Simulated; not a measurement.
# Polarisability and absorbance of two-dimensional BeI2 (model structure), part 2 of 2

A sheet has no bulk dielectric constant, so the results for BeI2 (model structure) are given per area. The cell was made here by substitution or stacking, whether or not such a phase is known.

DFT, PBE, plane-wave PAW, default files, scalar-relativistic, independent-particle optical response without local fields.

So far: Starting point; Relaxation.

## (3) Ground state and bands

First the ground state: is it a metal or has it a gap?

This step: DFT, PBE, plane-wave PAW, default files, scalar-relativistic, ground state.

The cell differs from the one that the last finished run ended in (c 30.015 → 18.030 Å).

File input.yaml:

```yaml
crystal:
  lattice:
    - [3.8481750581, 0.0, 0.0]
    - [-1.924087529, 3.3326173585, 0.0]
    - [0.0, 0.0, 18.03]
  atoms:
    - { symbol: I, position: [0.0, 0.0, 0.5839331764] }
    - { symbol: I, position: [0.6666666667, 0.3333333333, 0.4160668236] }
    - { symbol: Be, position: [0.3333333333, 0.6666666667, 0.5] }
kpoints:
  mp_grid: { grid: [8, 8, 1] }
  band_path:
    path:
      - [0.0, 0.0, 0.0]
      - [0.5, 0.0, 0.0]
      - [0.33333333, 0.33333333, 0.0]
      - [0.0, 0.0, 0.0]
    npoints: 20
scf:
  occupations: { method: fermi_dirac, width: 0.05 }
  n_extra_bands: 7
hamiltonian:
  xc: pbe
  pseudopotentials: { kind: paw }
output:
  forces: true
  stress: true
  populations: true
  write_bands: true
  write_density: true
  write_potential: true
  elf: true
  volumetric_format: npy
```

Launch:

```
$ dft run input.yaml --threads 4 --pin off --max-ram 8192MiB --backend cpu --events-out ev --progress --plain --runs-dir out
```

Numbers of over 12 decimals in the logs are rounded to 6 here.

Log:

```text
[...]
Crystal: 3 atoms, lattice volume = 231.226 Å³
Basis set: ecut = 420 eV, 4501 PW (Γ), exchange–correlation on 54×54×250 points (8 copies of the dense FFT grid, shifted against one another)
Bands: 25, of which v1, the nominal top of the filled ones, is band 18 counted from 1 (17 counted from 0)
Symmetry: 12 space group operations
[...]
k-points: 10 of 64
[...]
SCF iter   1: F=—  HF=-15119.458444 eV  |F-HF|=—  |Δ(HF+E_count)|=         —  Δρ=1.04e-3  dr2=1.07e-2  ethr=1.77e-3  ⟨swp⟩=12.2  Hψ=1742  notcnv=0  defer=4
[...]
SCF iter   6: F=-15119.458071 eV  HF=-15119.458071 eV  |F-HF|=1.51e-9  |Δ(HF+E_count)|=   2.18e-6  Δρ=2.10e-6  dr2=1.37e-8  ethr=2.78e-10  ⟨swp⟩=18.2  Hψ=1989  notcnv=0
SCF 1 converged in 6 iterations: F = -15119.458071 eV  dr2 = 1.37e-8
[...]
NSCF: frozen V_eff on 61 k-points
SCF converged after 6 iterations
Free energy (F): -15119.458071 eV
[...]
Internal energy: -15119.458071 eV  (E = F + TS)
E sigma→0 (E₀):  -15119.458071 eV
Fermi energy:    -0.096579 eV
[...]
--- Forces (eV/Å), atoms counted from 1 ---
  atom   1  I      0.00000000     0.00000000    -0.00132090
  atom   2  I      0.00000000    -0.00000000     0.00132090
  atom   3  Be     0.00000000     0.00000000     0.00000000
  max |Σ_I F_I| component: 4.63e-18 eV/Å
--- Stress (GPa, compression-positive) ---
        0.011769       0.000000       0.000000
       -0.000000       0.011769      -0.000000
        0.000000      -0.000000      -0.002744
  P = ⅓ Tr σ = 0.0069 GPa (0.069 kbar)
--- Band table (eV; the first three rows and the last of 10) ---
  k-point 0: bands = [... 14 lower, -1.5934, -1.5934, -1.5716, -1.5716, 2.5544, 2.6929, 3.3195, 3.3195, ... 3 higher]
  k-point 1: bands = [... 14 lower, -2.3348, -2.1547, -2.0735, -1.3692, 2.7460, 3.1568, 3.6228, 3.6657, ... 3 higher]
  k-point 2: bands = [... 14 lower, -3.2381, -2.7797, -2.2273, -1.5203, 1.9964, 3.6464, 4.1926, 4.1990, ... 3 higher]
  k-point 9: bands = [... 14 lower, -4.7737, -4.0881, -2.5418, -2.2481, 2.1644, 4.0162, 4.4500, 5.0644, ... 3 higher]
--- Löwdin populations: 3 sites ---
  site symbol       q [e]
     0      I     17.4371
     1      I     17.4371
     2     Be      0.6821
  spilling = 0.012325 (of n_electrons = 36.000000)
```

The job ended after 3.5 s (4 threads of Arm Neoverse V2, shared host; peak memory 0.53 GiB).

This step gave:

| Property | Result |
| --- | --- |
| free energy | -15119.4581 eV |
| Fermi energy | -0.09658 eV |
| gap by band count | 2.509 eV |
| electrons | 36 |
| symmetry operations | 12 |
| gap on the k-mesh | 2.509 eV |
| gap on the path | 2.509 eV |
| least direct gap on the path | 2.987 eV |

There is a gap, 2.51 eV on the path, so no carriers' term is needed.

Electronic bands along the path, in eV, zero at the Fermi level; v1 is the highest filled band, c1 the lowest empty one:

```
  point     v4     v3     v2     v1    c1    c2    c3    c4
      Γ  -1.50  -1.50  -1.48  -1.48  2.65  2.79  3.42  3.42
halfway  -3.14  -2.68  -2.13  -1.42  2.09  3.74  4.29  4.30
      M  -3.41  -3.28  -2.19  -1.75  1.24  3.35  4.39  4.42
halfway  -4.17  -3.59  -2.36  -2.10  2.00  4.11  4.33  4.76
      K  -4.86  -4.29  -2.30  -2.30  2.28  4.41  4.41  5.13
halfway  -3.90  -2.53  -2.36  -1.82  2.65  3.57  4.49  4.50
      Γ  -1.50  -1.50  -1.48  -1.48  2.65  2.79  3.42  3.42
```

Electrostatic potential energy in the ca plane at fractional y = 0.000, with atoms of I within 0.2 Å of it. With pseudopotentials it is smooth inside the atoms' cores, unlike the true potential.

Ten even steps from '0' (-14 eV) to '9' (4 eV), each cell a mean:
```
99999999999999999999987117702899999999999999
99999999999999999888888400016899999999999999
99999999999999998767788754468999999999999999
99999999999999997545677788889999999999999999
99999999999999997434667788999999999999999999
99999999999999998656777777789999999999999999
99999999999999999878888631137999999999999999
99999999999999999999987302204899999999999999
99999999999999999999997129912899999999999999
```
Atoms in or near the plane, at fractional coordinates: I at (0.58, 0.00).

ELF in the ca plane at fractional y = 0.000, with atoms of I within 0.2 Å of it. It is the smooth field of the valence electrons, not physical close to the nuclei.

Values, 5 rows by 16 columns, each cell a mean:
```
0.00 0.00 0.00 0.00 0.00 0.04 0.13 0.10 0.55 0.43 0.75 0.33 0.02 0.00 0.00 0.00
0.00 0.00 0.00 0.00 0.04 0.36 0.64 0.49 0.44 0.61 0.47 0.09 0.00 0.00 0.00 0.00
0.00 0.00 0.00 0.00 0.07 0.54 0.72 0.70 0.25 0.20 0.07 0.01 0.00 0.00 0.00 0.00
0.00 0.00 0.00 0.00 0.02 0.26 0.53 0.37 0.50 0.66 0.61 0.15 0.01 0.00 0.00 0.00
0.00 0.00 0.00 0.00 0.00 0.02 0.06 0.07 0.54 0.37 0.75 0.36 0.02 0.00 0.00 0.00
```
Atoms in or near the plane, at fractional coordinates: I at (0.58, 0.00).

## (4) Spectrum

With the density converged, the vertical transitions are summed over the zone.

This step: DFT, PBE, plane-wave PAW, default files, scalar-relativistic, independent-particle optical response without local fields.

input.yaml, the sections that differ from step 3:

```yaml
kpoints:
  mp_grid: { grid: [8, 8, 1] }
scf:
  occupations: { method: fixed }
output:
  optics:
    e_range: [0, 20]
    de: 0.05
    sigma: 0.1
    nscf_kmesh: { grid: [15, 15, 1] }
    bands: { spectra_wanted_up_to: 20 }
# crystal, hamiltonian: as in step 3
```

Log:

```text
[...]
Crystal: 3 atoms, lattice volume = 231.226 Å³
Basis set: ecut = 420 eV, 4501 PW (Γ)
Bands: 22, of which v1, the nominal top of the filled ones, is band 18 counted from 1 (17 counted from 0)
Symmetry: 12 space group operations
[...]
k-points: 10 of 64
[...]
SCF iter   1: F=—  HF=-15119.458778 eV  |F-HF|=—  |Δ(HF+E_count)|=         —  Δρ=1.04e-3  dr2=1.07e-2  ethr=1.77e-3  ⟨swp⟩=6.7  Hψ=1131  notcnv=0  defer=19
[...]
SCF iter   9: F=-15119.458165 eV  HF=-15119.458165 eV  |F-HF|=7.28e-12  |Δ(HF+E_count)|=  4.37e-11  Δρ=1.31e-8  dr2=5.43e-13  ethr=1.00e-12  ⟨swp⟩=11.6  Hψ=1182  notcnv=0
SCF 1 converged in 9 iterations: F = -15119.458165 eV  dr2 = 5.43e-13
[...]
output.optics: what the bands over the 91 summed would add to eps1, eps2 and the energy-loss function is held between a lower and an upper bound (5 Lanczos steps). eps1, eps2 and their loss function (loss_summed_bands) are given on every row as the summed bands alone make them. Along an axis, on a row where the two bounds hold the loss function to about 1 % of the greater of itself and 0.5 % of |1/eps|, its cell (loss_completed) is given, with the completed eps1 and eps2 that it is formed of (a cell that is left empty reads nan in the table and null in the record). The two bounds hold it so along every axis on all 401 rows up to 20.000 eV. [rest of the remark cut]
SCF converged after 9 iterations
Free energy (F): -15119.458165 eV
[...]
Internal energy: -15119.458165 eV  (E = F + TS)
E sigma→0 (E₀):  -15119.458165 eV
Fermi energy:    -1.369147 eV
[...]
--- Band table (eV; the first three rows and the last of 10) ---
  k-point 0: bands = [... 14 lower, -1.5934, -1.5934, -1.5715, -1.5715, 2.5548, 2.6931, 3.3196, 3.3196]
  k-point 1: bands = [... 14 lower, -2.3347, -2.1547, -2.0734, -1.3691, 2.7460, 3.1574, 3.6229, 3.6661]
  k-point 2: bands = [... 14 lower, -3.2381, -2.7797, -2.2272, -1.5203, 1.9965, 3.6468, 4.1927, 4.1999]
  k-point 9: bands = [... 14 lower, -4.7737, -4.0881, -2.5418, -2.2480, 2.1644, 4.0163, 4.4502, 5.0646]
```

Elapsed: 33 s, on 4 threads; peak memory 1.4 GiB.

Numbers from this step:

| Item | Value |
| --- | --- |
| static polarisability along x | 3.026 Å |
| onset (0.5 % absorbance, or the direct gap if higher) | 3.151 eV |
| strongest absorbance peak | 5.235 eV |
| peak absorbance | 25.80 % |
| least direct gap on the mesh | 2.997 eV |
| bands summed | 91 |
| spectra valid up to | 25.90 eV |
| program's estimate of the k-sum error in Im epsilon | 0.05 % |
| electrons in the f-sum | 25.99 |

The absorbance of the free sheet, E ∥ x or y has structure finer than the step of the table below, so its rows give means over 0.5 eV, whole bins alone (the curve runs from 0 to 20 eV). Peaks (eV: height): 4.80: 24.6, 5.25: 25.7, 6.55: 21.0, 9.00: 13.2, 10.50: 9.41.

The absorbance of the free sheet, E ∥ x or y by photon energy; means over each step:

photon energy (eV), absorbance of the free sheet, E ∥ x or y (%) and a bar:
```
      2.5        0.0 
      3.0        0.2 
      3.5        1.5 ##
      4.0        3.3 #####
      4.5       14.6 ####################
      5.0       21.8 ##############################
      5.5       20.7 ############################
      6.0       17.3 ########################
      6.5       18.9 ##########################
      7.0       12.1 #################
      7.5       10.2 ##############
      8.0        7.8 ###########
      8.5        8.9 ############
      9.0       11.2 ###############
      9.5        7.6 ##########
     10.0        6.6 #########
     10.5        8.4 ############
     11.0        7.3 ##########
     11.5        5.8 ########
     12.0        5.2 #######
     12.5        5.3 #######
     13.0        4.0 ######
     13.5        3.6 #####
     14.0        3.4 #####
     14.5        3.2 ####
     15.0        2.9 ####
     15.5        2.8 ####
     16.0        2.5 ###
     16.5        2.4 ###
     17.0        2.5 ###
     17.5        2.2 ###
     18.0        2.1 ###
     18.5        1.6 ##
     19.0        1.5 ##
     19.5        1.6 ##
```

The Im polarisability per area, E ∥ x or y has structure finer than the step of the table below, so its rows give means over 1 eV, whole bins alone (the curve runs from 0 to 20 eV). Peaks (eV: height): 4.8: 11.1, 5.2: 10.7, 6.5: 6.50.

Table of Im polarisability per area, E ∥ x or y by photon energy; means over each step:

```
photon energy (eV)  Im polarisability per area, E ∥ x or y (Å)
                 2                                           0
                 3                                       0.184
                 4                                        1.84
                 5                                        8.87
                 6                                        5.84
                 7                                        3.64
                 8                                        1.87
                 9                                        1.95
                10                                        1.19
                11                                        1.16
                12                                       0.755
                13                                       0.516
                14                                       0.401
                15                                       0.327
                16                                       0.255
                17                                       0.232
                18                                       0.176
                19                                       0.127
```

The Re polarisability per area, E ∥ x or y by photon energy:

photon energy (eV), Re polarisability per area, E ∥ x or y (Å) and a bar from the least value:
```
        0        3.0 ##################
        1        3.1 ##################
        2        3.5 ###################
        3        4.6 #######################
        4        6.9 ##############################
        5        2.9 ##################
        6       -0.9 ######
        7       -2.9 
        8       -1.5 ####
        9       -1.4 #####
       10       -1.3 #####
       11       -1.4 ####
       12       -1.0 ######
       13       -1.0 ######
       14       -0.8 ######
       15       -0.7 #######
       16       -0.6 #######
       17       -0.5 #######
       18       -0.5 #######
       19       -0.4 #######
       20       -0.4 ########
```

## (5) Static response with local fields

A static field by perturbation theory: the induced potential is included, and the Born charges come with it.

This step: DFT, PBE, plane-wave PAW, default files, scalar-relativistic, static field response by perturbation theory with local fields.

input.yaml, the sections that differ from step 4:

```yaml
crystal:
  lattice:
    - [3.8481750581, 0.0, 0.0]
    - [-1.924087529, 3.3326173585, 0.0]
    - [0.0, 0.0, 18.03]
  atoms:
    - { symbol: I, position: [0.0, 0.0, 0.5839331764] }
    - { symbol: I, position: [0.6666666667, 0.3333333333, 0.4160668236] }
    - { symbol: Be, position: [0.3333333333, 0.6666666667, 0.5] }
  periodic: [true, true, false]
dielectric: {}
# kpoints, scf, hamiltonian: as in step 4
# output: removed
```

Log:

```text
[...]
Warning: crystal.symmetry: narrowed to the stabiliser of the run's FFT grids — unitary ops 12 → 6. A dielectric: run reduces its k-points by its symmetry operations and, unless it solves one direction alone, fills in the field directions that it does not solve by them, which is exact only for operations that map its FFT grids onto themselves: under any other, a row that it fills in would bear another direction's share of the grids' error, or an atom's Born charges a like atom's. Excluded: 6 operations. The run can therefore solve more perturbations, solve them on more k-points, or both, and cost more. [rest of the remark cut]
[...]
Crystal: 3 atoms, lattice volume = 382.853 Å³
Basis set: ecut = 420 eV, 7503 PW (Γ), exchange–correlation on 54×54×400 points (8 copies of the dense FFT grid, shifted against one another)
Bands: 22, of which v1, the nominal top of the filled ones, is band 18 counted from 1 (17 counted from 0)
Symmetry: 12 space group operations
k-points: 21 of 64 (irreducible under 2 space group operations, time reversal used)
[...]
SCF iter   1: F=—  HF=-15119.460063 eV  |F-HF|=—  |Δ(HF+E_count)|=         —  Δρ=7.77e-4  dr2=9.54e-3  ethr=1.77e-3  ⟨swp⟩=9.3  Hψ=2800  notcnv=0  defer=42
[...]
SCF iter   8: F=-15119.458074 eV  HF=-15119.458074 eV  |F-HF|=1.69e-9  |Δ(HF+E_count)|=  7.37e-10  Δρ=1.54e-7  dr2=5.00e-11  ethr=1.00e-12  ⟨swp⟩=17.5  Hψ=4017  notcnv=0
SCF 1 converged in 8 iterations: F = -15119.458074 eV  dr2 = 5.00e-11
[...]
DFPT response loops at Γ: preconditioner auto → none (the input reference at scf.mixing.eps_inf says where Resta's filter doesn't serve); β = 0.50; Broyden in place of MSR1
── the response to a field inside a basis, on 8×8×1 k-points: an SCF that follows is theirs, and a resumed run solves both again ──
Bands: 19, of which v1, the nominal top of the filled ones, is band 18 counted from 1 (17 counted from 0)
k-points: 20 of 64 (irreducible under 2 space group operations, time reversal used)
[...]
Eigensolver: Dense (20 Hₖ)
SCF iter   1: F=—  HF=-15119.454553 eV  |F-HF|=—  |Δ(HF+E_count)|=         —  Δρ=3.12e-5  dr2=1.42e-6  ethr=1.00e-1
[...]
SCF iter   4: F=-15119.454556 eV  HF=-15119.454556 eV  |F-HF|=1.36e-9  |Δ(HF+E_count)|=   5.20e-8  Δρ=1.19e-6  dr2=6.12e-9  ethr=9.08e-10
SCF 1 converged in 4 iterations: F = -15119.454556 eV  dr2 = 6.12e-9
[...]
SCF converged after 8 iterations
Free energy (F): -15119.458074 eV
[...]
Internal energy: -15119.458074 eV  (E = F + TS)
E sigma→0 (E₀):  -15119.458074 eV
Fermi energy:    -5.824920 eV
[...]
--- Band table (eV; the first three rows and the last of 21) ---
  k-point 0: bands = [... 14 lower, -6.0491, -6.0491, -6.0273, -6.0273, -1.9003 (-1.9003°), -1.7628, -1.1362, -1.1362]
  k-point 1: bands = [... 14 lower, -6.7905, -6.6104, -6.5292, -5.8249, -1.7097 (-1.7097°), -1.2964 (-1.2964°), -0.8329, -0.7874]
  k-point 2: bands = [... 14 lower, -7.6938, -7.2355, -6.6830, -5.9760, -2.4592, -0.8083 (-0.8083°), -0.2630, -0.2610]
  k-point 20: bands = [... 14 lower, -8.9416, -8.0894, -7.2429, -6.4716, -2.1301, -0.9098, 0.4420, 0.5410]
  ° read free of the cell's end (the report's vacuum.weakly_bound_levels)
--- Dielectric response (ions clamped): 3 representative field directions + reference, inside a basis on a mesh of 64 k-points (Σ response iterations 15) ---
  ε∞ (high-frequency dielectric tensor):
        2.142922     0.000000    -0.000000
        0.000000     2.142922     0.000000
       -0.000000     0.000000     1.176219
  α∞ (the layer's polarisability for a field applied outside it; Å, Gaussian; ε∞ is over the cell's 29.853 Å):
        2.715180     0.000000    -0.000000
        0.000000     2.715180     0.000000
       -0.000000     0.000000     0.418635
  Born effective charges Z* (e; rows j = field, columns β = displacement):
    site 0:
        -1.47748   -0.00000    0.00000
         0.00000   -1.47748    0.00000
         0.00000    0.00000   -0.16400
    site 1:
        -1.47748   -0.00000    0.00000
        -0.00000   -1.47748    0.00000
         0.00000   -0.00000   -0.16400
    site 2:
         2.95496    0.00000   -0.00000
        -0.00000    2.95496   -0.00000
        -0.00000   -0.00000    0.32800
  Z* charge neutrality: 1.082e-2 e pre-enforcement
  solved inside a basis spanned on kpoints, on 8×8×1 k-points, its susceptibility summed on 12×12×1: ε∞ is read to err by 5.0e-3, Z* by 2.7e-2 e (field_mesh: kpoints solves on kpoints); Z* is corrected for what the basis lacks
```

Wall time 48 s (4 threads); peak memory 1.4 GiB.

Numbers from this step:

* static polarisability along x: 2.715 Å

Polarisability per area with local fields (Å):

```
2.72 0.00 0.00
0.00 2.72 0.00
0.00 0.00 0.42
```

Diagonal elements. Born, by row:

```
atom  Z*xx (e)  Z*yy (e)  Z*zz (e)
  I1    -1.477    -1.477    -0.164
  I2    -1.477    -1.477    -0.164
 Be3     2.955     2.955     0.328
```

The principal values of the polarisability per area with local fields are 0.42, 2.72 and 2.72 Å.

## (6) Summary of results

- gap on the path: 2.51 eV
- least direct gap on the path: 2.99 eV
- static polarisability along x: 3.03 Å
- onset (0.5 % absorbance, or the direct gap if higher): 3.15 eV
- strongest absorbance peak: 5.23 eV
- peak absorbance: 25.8 %
- static polarisability along x (static response with local fields): 2.72 Å

In words: At this level (PBE, independent particles) the BeI2 sheet has a static in-plane polarisability of 3.03 Å (2.72 Å with local fields) and absorbs 0.0 % of green light at normal incidence. The gap is indirect (2.51 eV), so absorption without phonons can begin only at the direct gap of 2.99 eV. In the base run the highest peak of the absorbance is 25.8 % of normally incident light, at 5.23 eV (E ∥ x, up to 20 eV). With local fields and the functional's kernel the static response is 2.72 against 3.03 for independent particles (-10 %). In the base spectrum excitons and phonon-assisted transitions are missing, and so are local fields; PBE gaps are as a rule too small, which pulls the onset down and the polarisability up. In the base run ε includes the program's bounded estimate of what the bands above those summed add. Spin-orbit coupling is left out although heavy atoms are present. In the base run the cell is 18.0 Å high, and the in-plane polarisability is (ε − 1) times that height over 4π; a run in another cell uses its own height.

[Logs are printed without paths, hosts, clocks, repeated set-up lines and the standing remarks that a program may print on its own settings, such as how far it seeks lower states.]

[Hosts, paths, dates, database ids (printed as entryN), source tags and the programs' standing remarks are cut or masked in the printed files.]
